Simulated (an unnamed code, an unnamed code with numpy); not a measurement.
# AgBr: band edges, effective masses and transport, part 2 of 2

How do electrons and holes move in AgBr? Find the band edges, their curvature and the transport coefficients against doping.

unnamed code; DFT LDA, scalar-relativistic, plane waves, norm-conserving pseudopotentials.

So far, gap on the ground-state mesh (eV): step 2 (a first look on a coarse mesh) 0.374; step 3 (relaxing the structure) 0.380; step 4 (tighter thresholds) 0.380. The relaxed cell has a = 5.583 Å (conventional setting).

The database entry behind the starting cell differs from later determinations by our own check (about 0.6 % short of the room-temperature cell), so it need not match the best structure at ambient conditions.

### 6. Effective masses

The curvature is taken from levels at small steps around each extremum, in 13 directions and at two step lengths.

File input.yaml:

```yaml
crystal:
  lattice:
    - [0.0, 2.7917255446, 2.7917255446]
    - [2.7917255446, 0.0, 2.7917255446]
    - [2.7917255446, 2.7917255446, 0.0]
  atoms:
    - { symbol: Ag, position: [0.0, 0.0, 0.0] }
    - { symbol: Br, position: [0.5, 0.5, 0.5] }
kpoints:
  mp_grid: { grid: [10, 10, 10] }
hamiltonian:
  xc: lda
  pseudopotentials: { kind: nc }
scf:
  occupations: { method: gaussian, width: 0.01 }
  n_extra_bands: 8
output:
  eigenvalues: true
  eigenstates:
    kpoints:
      - [0.0, 0.0, 0.0]
      - [0.0, 0.003554535, 0.003554535]
      - [0.003554535, 0.0, 0.003554535]
      - [0.003554535, 0.003554535, 0.0]
      - [0.002513436, 0.002513436, 0.005026872]
      - [-0.002513436, 0.002513436, 0.0]
      - [0.002513436, 0.005026872, 0.002513436]
      - [-0.002513436, 0.0, 0.002513436]
      [... 151 more points cut here ...]
checkpoint:
  read: start.run
  write: ck
  compress: false
  write_wavefunctions: false
  write_every: 100000
```

Command:

```
dft run input.yaml --threads 4 --pin off --max-ram 9216MiB --backend cpu --events-out ev --progress --plain --runs-dir out
```

What it wrote:

```text
[...]
Crystal: 2 atoms, lattice volume = 43.516 Å³
Basis set: ecut = 1170.089609 eV, 3839 PW (Γ)
Bands: 21, of which v1, the nominal top of the filled ones, is band 13 counted from 1 (12 counted from 0)
Symmetry: 48 space group operations
[...]
k-points: 47 of 1000
[...]
SCF iter   2: F=-4647.349223 eV  HF=-4647.349223 eV  |F-HF|=1.91e-11  |Δ(HF+E_count)|=   7.23e-7  Δρ=2.80e-7  dr2=2.28e-11  ethr=1.00e-12  ⟨swp⟩=6.3  Hψ=3822  notcnv=0
SCF 1 converged in 2 iterations: F = -4647.349223 eV  dr2 = 2.28e-11
[...]
SCF converged after 2 iterations
Free energy (F): -4647.349223 eV
[...]
Internal energy: -4647.349223 eV  (E = F + TS)
E sigma→0 (E₀):  -4647.349223 eV
Fermi energy:    9.580783 eV
[...]
--- Band table (eV; the first three rows and the last of 47) ---
  k-point 0: bands = [... 9 lower, 6.1431, 7.1477, 7.1477, 7.1477, 9.7707, 19.2349, 19.2349, 19.2349, ... 4 higher]
  k-point 1: bands = [... 9 lower, 6.1756, 6.8153, 7.5249, 7.5249, 10.4364, 18.1059, 19.0304, 19.0304, ... 4 higher]
  k-point 2: bands = [... 9 lower, 6.2691, 6.6839, 8.1649, 8.1649, 11.6159, 16.8320, 18.0272, 18.0272, ... 4 higher]
  k-point 46: bands = [... 9 lower, 6.6953, 6.6966, 6.7563, 7.4934, 12.7096, 16.5976, 16.8463, 17.3290, ... 4 higher]
```

It took 16 s on 4 threads of Intel Xeon at 2.50GHz (Skylake/Cascade Lake), shared host; peak memory 0.57 GiB.

Numbers from this step:

| Item | Value |
| --- | --- |
| gap | 0.3803 eV |
| least direct gap at the extrema | 2.623 eV |

Principal masses from central differences at 0.008 and 0.03 1/Å; none where several bands meet, where no mass tensor could be fitted or where the gap at the point is too small for a parabola. Band extrema:

| band | point | k1 | k2 | k3 | valleys in the zone | degeneracy | E - E_VBM (eV) | direct gap there (eV) | m1 (m_e) | m2 (m_e) | m3 (m_e) | DOS mass of one valley (m_e) | conductivity mass (m_e) | non-parabolicity (1/eV) |
| --- | --- | --- | --- | --- | --- | --- | --- | --- | --- | --- | --- | --- | --- | --- |
| conduction | Γ | 0 | 0 | 0 | 1 | 1 | 0.3803 | 2.623 | 0.174 | 0.174 | 0.174 | 0.174 | 0.174 | - |
| conduction | X | 0 | -0.5 | -0.5 | 3 | 1 | 1.158 | 3.731 | 0.288 | 0.288 | 0.456 | 0.336 | 0.328 | - |
| valence | L | 0 | 0 | -0.5 | 4 | 2 | 0 | 3.26 | - | - | - | - | - | - |

Cartesian directions of the cell. Directional masses, by row:

| band | point | branch from the edge | offset from the edge (eV) | m along 100 (m_e) | m along 010 (m_e) | m along 001 (m_e) | m along 110 (m_e) | m along 101 (m_e) | m along 011 (m_e) | m along 111 (m_e) |
| --- | --- | --- | --- | --- | --- | --- | --- | --- | --- | --- |
| conduction | Γ | 1 | 0 | 0.174 | 0.174 | 0.174 | 0.174 | 0.174 | 0.174 | 0.174 |
| conduction | X | 1 | 0 | 0.456 | 0.288 | 0.288 | 0.353 | 0.353 | 0.288 | 0.328 |
| valence | L | 1 | 0 | 3.67 | 3.67 | 3.67 | 0.85 | 0.759 | 0.759 | 0.505 |
| valence | L | 2 | 0 | 0.24 | 0.24 | 0.24 | 0.443 | 0.242 | 0.242 | 0.319 |

The band alignment (eV, zero at the valence-band maximum):

|  | energy (eV) |
| --- | --- |
| conduction Γ | 0.38 |
| conduction X | 1.16 |
| valence L | 0.00 |
| valence L | 0.00 |

The refined gap is 0.380 eV, within a few meV of the value on the ground-state mesh.

### 7. Boltzmann transport at constant relaxation time

The bands are interpolated by star functions and summed on a fine mesh. With rigid bands and one relaxation time τ, the Seebeck coefficient is free of τ and the conductivities scale with it.

This step: DFT LDA, scalar-relativistic, plane waves, norm-conserving pseudopotentials (unnamed code with numpy post-processing).

Numbers from this step:

| Property | Result |
| --- | --- |
| hole density-of-states mass at 300 K | 4.06 m_e, all valleys |
| electron density-of-states mass at 300 K | 0.188 m_e, all valleys; rough where light |
| gap used | 0.3803 eV |

Rigid bands, constant relaxation time; rows that the mesh does not resolve are left out; x, y and z agree. Transport, by row, the first 40 of 46 rows:

| T (K) | doping (cm^-3, + holes) | mu - E_VBM (eV) | S x (uV/K) | sigma/tau x (1/(Ω m s)) | kappa_e/tau x (W/(m K s)) | S² sigma/tau x (W/(m K² s)) | R_H, B along z (cm³/C) | Lorenz number (1e-8 V²/K²) | conductivity mass (m_e) | minority/majority carriers | mean S with tau ~ 1/DOS (uV/K) |
| --- | --- | --- | --- | --- | --- | --- | --- | --- | --- | --- | --- |
| 300 | -1.00e21 | 1.451 | -21.7 | 9.08e19 | 6.59e14 | 4.27e10 | -0.00618 | 2.42 | 0.31 | 8.60e-26 | -9 |
| 300 | -3.00e20 | 1.136 | -20.3 | 3.30e19 | 2.54e14 | 1.36e10 | -0.0206 | 2.56 | 0.256 | 5.70e-20 | 24.1 |
| 300 | -1.00e20 | 0.7838 | -26.5 | 1.31e19 | 9.53e13 | 9.22e9 | -0.0623 | 2.43 | 0.215 | 1.40e-13 | -16 |
| 300 | -3.00e19 | 0.5666 | -55.2 | 4.46e18 | 3.06e13 | 1.36e10 | -0.208 | 2.29 | 0.19 | 2.10e-9 | -36.6 |
| 300 | -3.00e18 | 0.4036 | -190.7 | 4.59e17 | 2.66e12 | 1.67e10 | -2.08 | 1.93 | 0.184 | 1.10e-5 | -154.4 |
| 300 | -1.00e18 | 0.3664 | -278.9 | 1.53e17 | 8.59e11 | 1.19e10 | -6.2 | 1.87 | 0.184 | 1.40e-4 | -237.4 |
| 300 | -1.00e17 | 0.3033 | -462.8 | 1.57e16 | 1.67e11 | 3.36e9 | -60.1 | 3.56 | 0.183 | 0.016 | -428.3 |
| 300 | 1.00e17 | 0.1967 | 815.8 | 6.02e15 | 2.50e11 | 4.01e9 | 41 | 13.8 | 0.476 | 0.016 | -529.7 |
| 300 | 1.00e18 | 0.1376 | 691.2 | 5.67e16 | 3.33e11 | 2.71e10 | 5.28 | 1.95 | 0.497 | 1.70e-4 | 553.9 |
| 300 | 3.00e18 | 0.1091 | 597.3 | 1.70e17 | 9.36e11 | 6.06e10 | 1.76 | 1.84 | 0.497 | 1.90e-5 | 531.2 |
| 300 | 1.00e19 | 0.0777 | 493.9 | 5.66e17 | 3.10e12 | 1.38e11 | 0.529 | 1.82 | 0.498 | 1.70e-6 | 436.7 |
| 300 | 3.00e19 | 0.0487 | 399.9 | 1.70e18 | 9.30e12 | 2.71e11 | 0.176 | 1.83 | 0.499 | 1.80e-7 | 344.5 |
| 300 | 1.00e20 | 0.0152 | 298.6 | 5.62e18 | 3.12e13 | 5.01e11 | 0.0526 | 1.85 | 0.502 | 1.50e-8 | 246.3 |
| 300 | 3.00e20 | -0.0196 | 210.5 | 1.66e19 | 9.47e13 | 7.35e11 | 0.0173 | 1.9 | 0.51 | 1.30e-9 | 163.7 |
| 300 | 1.00e21 | -0.0715 | 126.5 | 5.29e19 | 3.18e14 | 8.48e11 | 0.00498 | 2 | 0.532 | 5.20e-11 | 92.9 |
| 600 | -1.00e21 | 1.445 | -40.2 | 9.03e19 | 1.30e15 | 1.46e11 | -0.00619 | 2.4 | 0.312 | 4.90e-13 | -13.3 |
| 600 | -3.00e20 | 1.116 | -40.8 | 3.29e19 | 5.27e14 | 5.48e10 | -0.0207 | 2.67 | 0.257 | 9.60e-10 | 22.5 |
| 600 | -1.00e20 | 0.7771 | -51.4 | 1.30e19 | 1.83e14 | 3.43e10 | -0.0623 | 2.34 | 0.217 | 2.00e-6 | -27.8 |
| 600 | -3.00e19 | 0.5549 | -102.5 | 4.36e18 | 5.58e13 | 4.59e10 | -0.208 | 2.13 | 0.194 | 4.90e-4 | -69.7 |
| 600 | -1.00e19 | 0.4415 | -170 | 1.52e18 | 2.29e13 | 4.40e10 | -0.61 | 2.51 | 0.188 | 0.013 | -136.1 |
| 600 | -3.00e18 | 0.367 | -201.1 | 5.66e17 | 2.59e13 | 2.29e10 | -1.55 | 7.64 | - | 0.16 | -216.3 |
| 600 | -1.00e18 | 0.334 | -139.6 | 3.66e17 | 3.67e13 | 7.14e9 | -2.07 | 16.7 | - | 0.51 | -260.1 |
| 600 | -1.00e17 | 0.3178 | -63.7 | 3.10e17 | 4.29e13 | 1.26e9 | -2.08 | 23 | - | 0.94 | -282.5 |
| 600 | 1.00e17 | 0.3142 | -42 | 3.02e17 | 4.42e13 | 5.31e8 | -2.04 | 24.4 | - | 0.94 | -287.4 |
| 600 | 1.00e18 | 0.2986 | 70.2 | 2.77e17 | 4.84e13 | 1.36e9 | -1.67 | 29.1 | - | 0.52 | -308.5 |
| 600 | 3.00e18 | 0.2701 | 303.6 | 2.90e17 | 4.73e13 | 2.67e10 | -0.513 | 27.2 | - | 0.18 | -342.9 |
| 600 | 1.00e19 | 0.2166 | 510.7 | 5.72e17 | 2.85e13 | 1.49e11 | 0.323 | 8.3 | 0.505 | 0.023 | -337.9 |
| 600 | 3.00e19 | 0.1604 | 476.7 | 1.58e18 | 2.36e13 | 3.60e11 | 0.158 | 2.48 | 0.535 | 0.0027 | -34.9 |
| 600 | 1.00e20 | 0.0967 | 381.4 | 5.22e18 | 5.32e13 | 7.59e11 | 0.0494 | 1.7 | 0.54 | 2.40e-4 | 268.2 |
| 600 | 3.00e20 | 0.0354 | 289.2 | 1.55e19 | 1.53e14 | 1.30e12 | 0.0164 | 1.64 | 0.544 | 2.40e-5 | 247.7 |
| 600 | 1.00e21 | -0.0427 | 190.9 | 5.07e19 | 5.12e14 | 1.85e12 | 0.00482 | 1.68 | 0.556 | 1.60e-6 | 167 |
| 900 | -3.00e20 | 1.09 | -63.8 | 3.25e19 | 8.10e14 | 1.32e11 | -0.0208 | 2.77 | 0.26 | 3.30e-6 | 15.3 |
| 900 | -1.00e20 | 0.765 | -77.7 | 1.28e19 | 2.73e14 | 7.74e10 | -0.0624 | 2.37 | 0.22 | 6.60e-4 | -41.3 |
| 900 | -3.00e19 | 0.5393 | -126.7 | 4.46e18 | 1.29e14 | 7.17e10 | -0.194 | 3.22 | - | 0.039 | -98.1 |
| 900 | -1.00e19 | 0.4399 | -110.5 | 2.30e18 | 1.79e14 | 2.81e10 | -0.346 | 8.66 | - | 0.3 | -150.3 |
| 900 | -3.00e18 | 0.4022 | -52.6 | 1.83e18 | 2.26e14 | 5.05e9 | -0.376 | 13.7 | - | 0.7 | -175.9 |
| 900 | -1.00e18 | 0.3919 | -27.2 | 1.74e18 | 2.39e14 | 1.28e9 | -0.37 | 15.3 | - | 0.89 | -183.5 |
| 900 | -1.00e17 | 0.3873 | -14.6 | 1.70e18 | 2.45e14 | 3.61e8 | -0.364 | 16 | - | 0.99 | -186.8 |
| 900 | 1.00e17 | 0.3863 | -11.7 | 1.70e18 | 2.47e14 | 2.31e8 | -0.363 | 16.2 | - | 0.99 | -187.6 |
| 900 | 1.00e18 | 0.3818 | 1.7 | 1.66e18 | 2.52e14 | 4710000 | -0.356 | 16.8 | - | 0.89 | -190.9 |

Mean of the diagonal. Table of Seebeck coefficient by p-type doping:

| p-type doping (cm^-3) | 300 K (μV/K) | 600 K (μV/K) | 900 K (μV/K) |
| --- | --- | --- | --- |
| 1.0e17 | 816 | -42 | -11.7 |
| 1.0e18 | 691 | 70.2 | 1.7 |
| 3.0e18 | 597 | 304 | 33.2 |
| 1.0e19 | 494 | 511 | 149 |
| 3.0e19 | 400 | 477 | 350 |
| 1.0e20 | 299 | 381 | 400 |
| 3.0e20 | 210 | 289 | 327 |
| 1.0e21 | 126 | 191 | 227 |

The density of states by energy, zero at the valence-band maximum; read off at these points:

| energy (eV) | density of states (states/eV/cell) |
| --- | --- |
| -1.50 | 1.6 |
| -1.42 | 1.78 |
| -1.40 | 1.52 |
| -1.30 | 1.48 |
| -1.28 | 1.64 |
| -1.20 | 1.58 |
| -1.12 | 1.61 |
| -1.10 | 1.36 |
| -1.04 | 1.51 |
| -1.00 | 1.44 |
| -0.90 | 1.45 |
| -0.80 | 1.38 |
| -0.70 | 1.43 |
| -0.60 | 1.37 |
| -0.50 | 1.24 |
| -0.40 | 1.22 |
| -0.30 | 1.23 |
| -0.20 | 1.23 |
| -0.10 | 1.23 |
| 0.00 | 0.029 |
| 0.10 | 0 |
| 0.20 | 0 |
| 0.30 | 0 |
| 0.40 | 0.004 |
| 0.50 | 0.006 |
| 0.60 | 0.0170 |
| 0.70 | 0.0100 |
| 0.80 | 0.022 |
| 0.90 | 0.025 |
| 1.00 | 0.025 |
| 1.10 | 0.027 |
| 1.20 | 0.064 |
| 1.30 | 0.111 |
| 1.40 | 0.140 |
| 1.50 | 0.151 |
| 1.60 | 0.168 |
| 1.70 | 0.195 |
| 1.80 | 0.22 |

The hot, lightly doped rows show conduction by both carriers. Its onset is set by the gap, which a semilocal level does not get right.

Settings: bands on 16×16×16 points, 940 star functions (5 a point), sums on 99×99×99; no shift of the gap.

The thermal density-of-states mass of electrons, 0.19 mₑ, agrees with 0.17 mₑ from the curvature and the valley count.

### 8. What came out

* gap: 0.380 eV, indirect
* valence-band maximum: L
* conduction-band minimum: Γ
* electron masses (mₑ): 0.174, 0.174, 0.174
* hole valleys: 4
* hole masses along [100], from the top branch down (mₑ): 3.67, 0.24
* hole masses along [111], from the top branch down (mₑ): 0.505, 0.319
* Seebeck coefficient at 300 K, p-type 1e19 cm⁻³ (x, y, z): 494, 494, 494 µV/K

In words: AgBr has an indirect gap of 0.38 eV at this level, from L to Γ, with conductivity masses of 0.17 mₑ (from the curvature) for electrons and 0.50 mₑ (thermal average) for holes. The conduction valley is nearly isotropic. The valence top is 2-fold degenerate, so holes have several branches whose masses depend on direction. At 1e20 cm⁻³ and 300 K the power factor over τ is larger for holes, by a factor of 54; equal relaxation times are assumed, which favours heavy bands. At low doping and high temperature, carriers excited across this gap cut the Seebeck coefficient and raise the Lorenz number. Semilocal functionals usually give gaps that are too small, and light masses that are too light along with them. Spin–orbit coupling is left out, which can shift and split bands of the heavier elements.

[Launcher and loader lines and one remark on files are left out of these logs.]

[Logs are printed without paths, hosts, clocks, repeated set-up lines and the standing remarks that a program may print on its own settings, such as how far it seeks lower states.]

[Hosts, paths, dates, database ids (printed as entryN), source tags and the programs' standing remarks are cut or masked in the printed files.]
